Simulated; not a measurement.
# TiS3 (P2_1/m): band gap by G0W0 on LDA, part 2 of 2

Aim: the quasiparticle gap of TiS3 (P2_1/m), starting from LDA.

LDA, then G0W0 on it, plane waves, PAW. Known limits of the many-body steps: finite bands, screening cutoff and k mesh; no spin-orbit coupling in G0W0.

So far. Step 2 (The LDA band structure): Over mesh and path the gap is 0.138 eV, from k = Γ to k = (0.000, 0.000, 0.500). The least direct gap found is 0.157 eV, at k = (0.000, 0.000, 0.500).

The database entry behind the starting cell differs from later determinations by our own check (axes up to 0.6 % short), so it need not match the best structure at ambient conditions.

## 3. One-shot GW

G0W0 replaces the xc potential by a self-energy built once from the orbitals of the start. Levels are corrected in the window of bands that the input names, at points of the mesh.

This step: G0W0 on LDA, plane waves, PAW.

The input, input.yaml:

```yaml
crystal:
  lattice:
    - [4.9476, 0.0, 0.0]
    - [0.0, 3.3787, 0.0]
    - [-1.159538379, 0.0, 8.6707107643]
  atoms:
    - { symbol: Ti, position: [0.2852299464, 0.25, 0.1516357462] }
    - { symbol: Ti, position: [0.7147700536, 0.75, 0.8483642538] }
    - { symbol: S, position: [0.4684301519, 0.25, 0.6801670113] }
    - { symbol: S, position: [0.5315698481, 0.75, 0.3198329887] }
    - { symbol: S, position: [0.7620383004, 0.25, 0.0510614863] }
    - { symbol: S, position: [0.2379616996, 0.75, 0.9489385137] }
    - { symbol: S, position: [0.8812098865, 0.25, 0.6794843057] }
    - { symbol: S, position: [0.1187901135, 0.75, 0.3205156943] }
kpoints:
  mp_grid: { grid: [6, 8, 4] }
hamiltonian:
  xc: lda
  pseudopotentials: { kind: paw, source: dft }
scf:
  occupations: { method: fixed }
gw:
  n_empty_bands: 1001
  ecut_chi: 210.0
  qp_bands: [v2, c2]
  qp_kpoints: band_edges
  screening: { model: contour_deformation }
```

On the command line:

```
> dft run input.yaml --threads 16 --pin off --max-ram 82944MiB --backend cuda --events-out ev --progress --plain --runs-dir out --devices 1 --max-vram 78GiB
```

Numbers of over 12 decimals in the logs are rounded to 6 here.

The log of the run:

```text
GPUs: using 1 of 1 available (devices: 1).
[...]
Crystal: 8 atoms, lattice volume = 144.944 Å³
Basis set: ecut = 740 eV, 6651 PW (Γ)
Bands: 38, of which v1, the nominal top of the filled ones, is band 30 counted from 1 (29 counted from 0)
Symmetry: 4 space group operations
[...]
k-points: 70 of 192
[...]
SCF iter   1: F=—  HF=-10130.855950 eV  |F-HF|=—  |Δ(HF+E_count)|=         —  Δρ=5.97e-2  dr2=2.63e1  ethr=3.10e-3  ⟨swp⟩=5.0  Hψ=11286  notcnv=0  defer=303
[...]
SCF iter   6: F=—  HF=-10126.421901 eV  |F-HF|=—  |Δ(HF+E_count)|=   9.24e-4  Δρ=6.04e-4  dr2=9.46e-4  ethr=1.69e-5  ⟨swp⟩=2.3  Hψ=4035  notcnv=0  defer=420
[...]
SCF iter   8: F=—  HF=-10126.421834 eV  |F-HF|=—  |Δ(HF+E_count)|=   6.66e-6  Δρ=5.62e-5  dr2=6.77e-6  ethr=1.73e-7  ⟨swp⟩=2.2  Hψ=3382  notcnv=0  defer=389
[...]
SCF iter  10: F=-10126.421833 eV  HF=-10126.421833 eV  |F-HF|=9.69e-9  |Δ(HF+E_count)|=   8.18e-8  Δρ=4.33e-6  dr2=3.64e-8  ethr=1.67e-10  ⟨swp⟩=12.1  Hψ=13617  notcnv=0
SCF 1 converged in 10 iterations: F = -10126.421833 eV  dr2 = 3.64e-8
[...]
NSCF: frozen V_eff on 70 k-points, pencils in batches of 32, up to order 152
the band table was solved once the SCF had ended and its energy, with any forces and stress, was formed, with the checks that follow a solve (10943 applications of the Hamiltonian). They found nothing against the state; the energy, forces and stress were not computed again (output.eigenvalues in the input reference)
concurrent solve slots: 14 of 16 are kept, ahead of what memory takes: no pass of the eigensolver takes more rounds on 14
[...]
NSCF: frozen V_eff on 70 k-points
G₀W₀ screening: q 1/70
[... further progress lines ...]
[...]
SCF converged after 10 iterations
[...]
16    32      8.7761   -12.4288    -6.3389   -19.4129  0.6794     9.4484     9.4214  root
    17    29      7.5583   -18.1601     0.9694   -16.9320  0.7157     7.2968     7.2997  root
    17    30      7.8670   -18.6418     0.9084   -17.4891  0.7091     7.6248     7.6227  root
    17    31      8.2972   -11.6462    -5.9647   -18.2435  0.6944     8.9494     8.9299  root
    17    32      8.8073   -12.3861    -6.4281   -19.4660  0.6753     9.4854     9.4591  root
    18    29      7.4606   -18.0058     1.0323   -16.7111  0.7191     7.1930     7.1982  root
    18    30      7.9113   -18.6788     0.9210   -17.5006  0.7125     7.6554     7.6542  root
    18    31      8.3382   -11.5399    -6.0323   -18.2083  0.6898     8.9908     8.9742  root
    18    32      8.7181   -12.3060    -6.3913   -19.3583  0.6800     9.4077     9.3792  root
    19    29      7.3289   -18.3599     1.2731   -16.7540  0.7117     6.9930     6.9961  root
    19    30      7.6047   -18.3732     0.6842   -17.5164  0.7067     7.4316     7.4321  root
    19    31      8.8274   -11.9976    -6.4454   -19.0659  0.6823     9.4810     9.4503  root
    19    32      9.0307   -12.3825    -6.3472   -19.3400  0.6739     9.6650     9.6409  root
    20    29      7.2843   -18.3364     0.9302   -17.1895  0.7038     7.0671     7.0676  root
    20    30      7.6150   -18.3867     0.6832   -17.5330  0.7070     7.4425     7.4445  root
    20    31      8.7330   -12.0132    -6.3885   -19.0387  0.6764     9.3920     9.3701  root
    20    32      9.2386   -12.7046    -6.3138   -19.5774  0.6686     9.8220     9.7976  root
    21    29      7.2477   -18.3743     0.8461   -17.3574  0.6974     7.0772     7.0768  root
    21    30      7.5676   -18.3376     0.7008   -17.4653  0.7043     7.3964     7.3961  root
    21    31      8.6953   -11.9939    -6.3257   -18.9547  0.6814     9.3547     9.3304  root
    21    32      9.3352   -12.8720    -6.3423   -19.7540  0.6658     9.8995     9.8750  root
    22    29      7.2923   -18.3493     0.9072   -17.2336  0.7038     7.0832     7.0839  root
    22    30      7.5423   -18.2669     0.6829   -17.4163  0.7065     7.3762     7.3745  root
    22    31      8.7457   -11.9474    -6.3716   -18.9521  0.6791     9.4029     9.3789  root
    22    32      9.1736   -12.6231    -6.3264   -19.5229  0.6697     9.7700     9.7470  root
    35    29      7.5423   -18.3953     1.2228   -16.8277  0.7147     7.1932     7.1975  root
    35    30      7.8260   -18.6569     0.9538   -17.4331  0.7158     7.5556     7.5559  root
    35    31      8.5494   -11.8106    -6.2921   -18.7542  0.6827     9.2223     9.2009  root
    35    32      8.7066   -12.2802    -6.3297   -19.2636  0.6807     9.3870     9.3603  root
    36    29      7.5156   -18.7104     0.9580   -17.5080  0.7089     7.2713     7.2712  root
    36    30      7.7653   -18.5933     0.9659   -17.3646  0.7146     7.5020     7.5025  root
    36    31      8.4958   -11.9082    -6.1962   -18.7575  0.6867     9.1722     9.1490  root
    36    32      8.8010   -12.3913    -6.3656   -19.3979  0.6785     9.4693     9.4420  root
    37    29      7.4647   -18.6602     1.0029   -17.4076  0.7066     7.2152     7.2150  root
    37    30      7.7468   -18.5851     0.9454   -17.3858  0.7130     7.4928     7.4928  root
    37    31      8.5107   -12.0763    -6.0986   -18.8159  0.6847     9.1720     9.1518  root
    37    32      8.7873   -12.3436    -6.4089   -19.4039  0.6787     9.4670     9.4387  root
    38    29      7.4553   -18.6507     1.0227   -17.3744  0.7068     7.2017     7.2017  root
    38    30      7.8068   -18.6440     0.9370   -17.4446  0.7136     7.5447     7.5444  root
    38    31      8.5567   -11.9903    -6.1667   -18.7977  0.6832     9.2176     9.1974  root
[...]
56    29      7.5734   -18.5554     1.0664   -17.2091  0.7128     7.2922     7.2936  root
    56    30      7.6369   -18.6194     1.0130   -17.3312  0.7124     7.3613     7.3616  root
    56    31      8.5393   -11.7887    -5.9662   -18.4024  0.6928     9.2107     9.1868  root
    56    32      8.6185   -11.8831    -5.3757   -17.8103  0.6998     9.1862     9.1699  root
    57    29      7.5638   -18.5247     1.0873   -17.1509  0.7149     7.2750     7.2774  root
    57    30      7.5802   -18.5887     1.0009   -17.3270  0.7104     7.3192     7.3194  root
    57    31      8.4618   -11.5467    -5.5650   -17.7352  0.7009     9.1046     9.0852  root
    57    32      8.6268   -11.9430    -5.8118   -18.3783  0.6907     9.2707     9.2504  root
    67    29      6.5245   -18.4306     1.6891   -16.4580  0.6913     6.2387     6.2411  root
    67    30      6.5245   -18.4306     1.6891   -16.4580  0.6913     6.2387     6.2411  root
    67    31      9.0359   -10.9285    -4.5903   -16.0048  0.7174     9.5310     9.5218  root
    67    32      9.0359   -10.9285    -4.5903   -16.0048  0.7174     9.5310     9.5218  root
```

It took 8.8 min on 1 × NVIDIA GB200 (shared by 2 runs) with 16 threads of Arm Neoverse V2, shared host; peak memory 23 GiB; 25 min of CPU time.

Numbers from this step:

```yaml
bands_summed: 1031
rpa_eps_infinity_on_this_mesh_eigenvalues: 7.207, 11.36, 21.99
plane_waves_in_the_screening_matrix: 971
q_points_in_the_mesh: 192
g0w0_gap_over_the_corrected_points: 0.9305 eV
k_of_the_valence_top: 0, 0, 0
k_of_the_conduction_bottom: 0, 0, -0.5
starting_gap_on_the_mesh: 0.1392 eV
z_at_the_valence_top: 0.7106
z_at_the_conduction_bottom: 0.6989
least_direct_g0w0_gap_over_the_corrected_points: 0.9537 eV
```

Over 22 of 70 irreducible mesh points the G0W0 gap is 0.931 eV, from k = Γ to k = (0.000, 0.000, -0.500). The LDA gap of this run on the mesh is 0.139 eV. The two states that bound the G0W0 gap lie that far apart at the start, so the correction of the gap is 0.931 − 0.139 = +0.792 eV. The start of this run differs from the step before in files (soft_2 PAW and hard PAW), plane-wave cutoff (420 eV and 740 eV) and occupations. The program's warnings for this run: metallic iterate. The program marks 3 of the 88 corrected levels as in doubt (Σc rises), neither edge state among them.

Labels follow the order of the start: v1 is the top filled band, c1 the lowest empty one; levels that stay degenerate share a row, the window can cut a multiplet, doubted levels are not marked in this list, bands outside the window were not corrected, and the list may be a part of the corrected levels. The levels before and after the correction (eV, zero at the valence-band top of each column):

```
           conduction bottom  valence top
Kohn-Sham               0.14         0.00
     G0W0               0.93         0.00
```

```
                   level  occupation  energy (eV)
Kohn-Sham           Γ v2           2       -0.087
Kohn-Sham           Γ v1           2        0.000
Kohn-Sham           Γ c1           0        0.316
Kohn-Sham           Γ c2           0        0.588
Kohn-Sham  (0 0 -0.5) v2           2       -0.163
Kohn-Sham  (0 0 -0.5) v1           2       -0.019
Kohn-Sham  (0 0 -0.5) c1           0        0.139
Kohn-Sham  (0 0 -0.5) c2           0        0.785
     G0W0           Γ v2           2       -0.241
     G0W0           Γ v1           2        0.000
     G0W0           Γ c1           0        1.059
     G0W0           Γ c2           0        1.423
     G0W0  (0 0 -0.5) v2           2       -0.293
     G0W0  (0 0 -0.5) v1           2       -0.023
     G0W0  (0 0 -0.5) c1           0        0.931
     G0W0  (0 0 -0.5) c2           0        1.580
```

The parts of the quasiparticle energy for the two states that bound the G0W0 gap, in eV on the run's own scale (QP = start + Σx + Σc − Vxc, with Σc at the quasiparticle energy):

```
             edge                       k  band  start       Σx      Σc      Vxc      Z     QP
      valence top                       Γ    30  8.020  −18.361   0.471  −17.747  0.711  7.876
conduction bottom  (0.000, 0.000, -0.500)    31  8.159  −11.381  −5.959  −17.988  0.699  8.807
```

## 4. Side by side

Each gap is the least one over the points named; times are wall times on shared hosts, not benchmarks. A G0W0 time includes the run's own self-consistent start. Rows marked * are further runs, not shown as steps, whose inputs differ from the G0W0 step on the same start in the columns given; solver thresholds can differ too. Symmetry makes (0.000, 0.000, 0.500) and (0.000, 0.000, -0.500) one point.

```
    level    mesh       files, cutoff  bands summed, screening                            points  gap (eV)  valence top       conduction bottom  least direct gap (eV)     time
      LDA   6×8×4  soft_2 PAW, 420 eV                        -                     mesh and path     0.138            Γ   (0.000, 0.000, 0.500)                  0.157    1.4 s
G0W0@LDA*   6×8×4    hard PAW, 740 eV              517, 130 eV  22 of 70 irreducible mesh points     0.898            Γ  (0.000, 0.000, -0.500)                  0.916  2.4 min
 G0W0@LDA   6×8×4    hard PAW, 740 eV             1031, 210 eV  22 of 70 irreducible mesh points     0.931            Γ  (0.000, 0.000, -0.500)                  0.954  8.8 min
G0W0@LDA*  6×10×4    hard PAW, 740 eV              517, 130 eV  23 of 84 irreducible mesh points     0.912            Γ  (0.000, 0.000, -0.500)                  0.929  3.4 min
```

## 5. Outcome

```
LDA gap over mesh and path                         : 0.138 eV, from k = Γ to k = (0.000, 0.000, 0.500)
G0W0@LDA gap over 22 of 70 irreducible mesh points : 0.931 eV, from k = Γ to k = (0.000, 0.000, -0.500)
GW settings                                        : 6×8×4 mesh, 1001 empty bands, screening to 210 eV, hard PAW files
known limits                                       : finite bands, screening cutoff and k mesh; no spin-orbit coupling in G0W0
```

What this shows: Over 22 of 70 irreducible mesh points the G0W0 gap is 0.931 eV, from k = Γ to k = (0.000, 0.000, -0.500). The LDA gap of this run on the mesh is 0.139 eV. The two states that bound the G0W0 gap lie that far apart at the start, so the correction of the gap is 0.931 − 0.139 = +0.792 eV. The valence state moves by 7.876 − 8.020 = −0.144 eV and the conduction state by 8.807 − 8.159 = +0.648 eV, on the run's own scale; with 517 bands the edge states move by +0.040 and +0.799 eV, so the split between the edges depends on the bands and cutoff. Both edges that LDA shows over mesh and path lie at k points where levels were corrected. Levels at other points were not corrected, so a lower G0W0 gap elsewhere in the zone is not ruled out. From 517 bands and 130 eV to 1031 bands and 210 eV the gap moves by 0.931 − 0.898 = +0.033 eV; bands and screening cutoff rise together, so their parts are not told apart. Two runs can't test a law of convergence, so the limit is not known. With the 6×10×4 mesh in place of the 6×8×4 mesh and all else as in the G0W0@LDA row with 517 bands, the gap differs by 0.912 − 0.898 = +0.014 eV, and that of the start by 0.140 − 0.139 = +0.001 eV. For the G0W0 step: the program's warnings for this run: metallic iterate. The program marks 3 of the 88 corrected levels as in doubt (Σc rises), neither edge state among them. For the further run with 517 bands on the 6×8×4 mesh, the program warns: metallic iterate. For the further run with 517 bands on the 6×10×4 mesh, the program warns: metallic iterate. The G0W0 runs are scalar-relativistic. G0W0 is shown with one set of atomic data (hard PAW), so the error from the files is not known here. Failed or unusable runs on LDA in this series, left out of the table: G0W0@LDA (6×8×4 mesh, all-electron files, 2805 eV, 1001 empty bands) reached its time limit after 24 min.

[Paths, hosts, dates, memory and timing lines, banners, echoed tables and standing remarks are left out of the program output.]

[Logs are printed without paths, hosts, clocks, repeated set-up lines and the standing remarks that a program may print on its own settings, such as how far it seeks lower states.]

[Runs of the session that timed out or met a known fault of the program may be left out.]

[Cells called generated may have been cut or substituted from an entry of the Crystallography Open Database or the Materials Project.]

[Hosts, paths, dates, database ids (printed as entryN), source tags and the programs' standing remarks are cut or masked in the printed files.]

[Where an RPA ε∞ is given, it is that of the G0W0 mesh and is not shown converged in it. Names of k-points follow the symmetry that the program found, which can be lower than the space group named. Band edges on a path are those of the sampled points; other points can move an edge, and change direct to indirect where valleys lie close.]

[Hybrid gaps are those of their k-mesh and are not shown converged in it.]
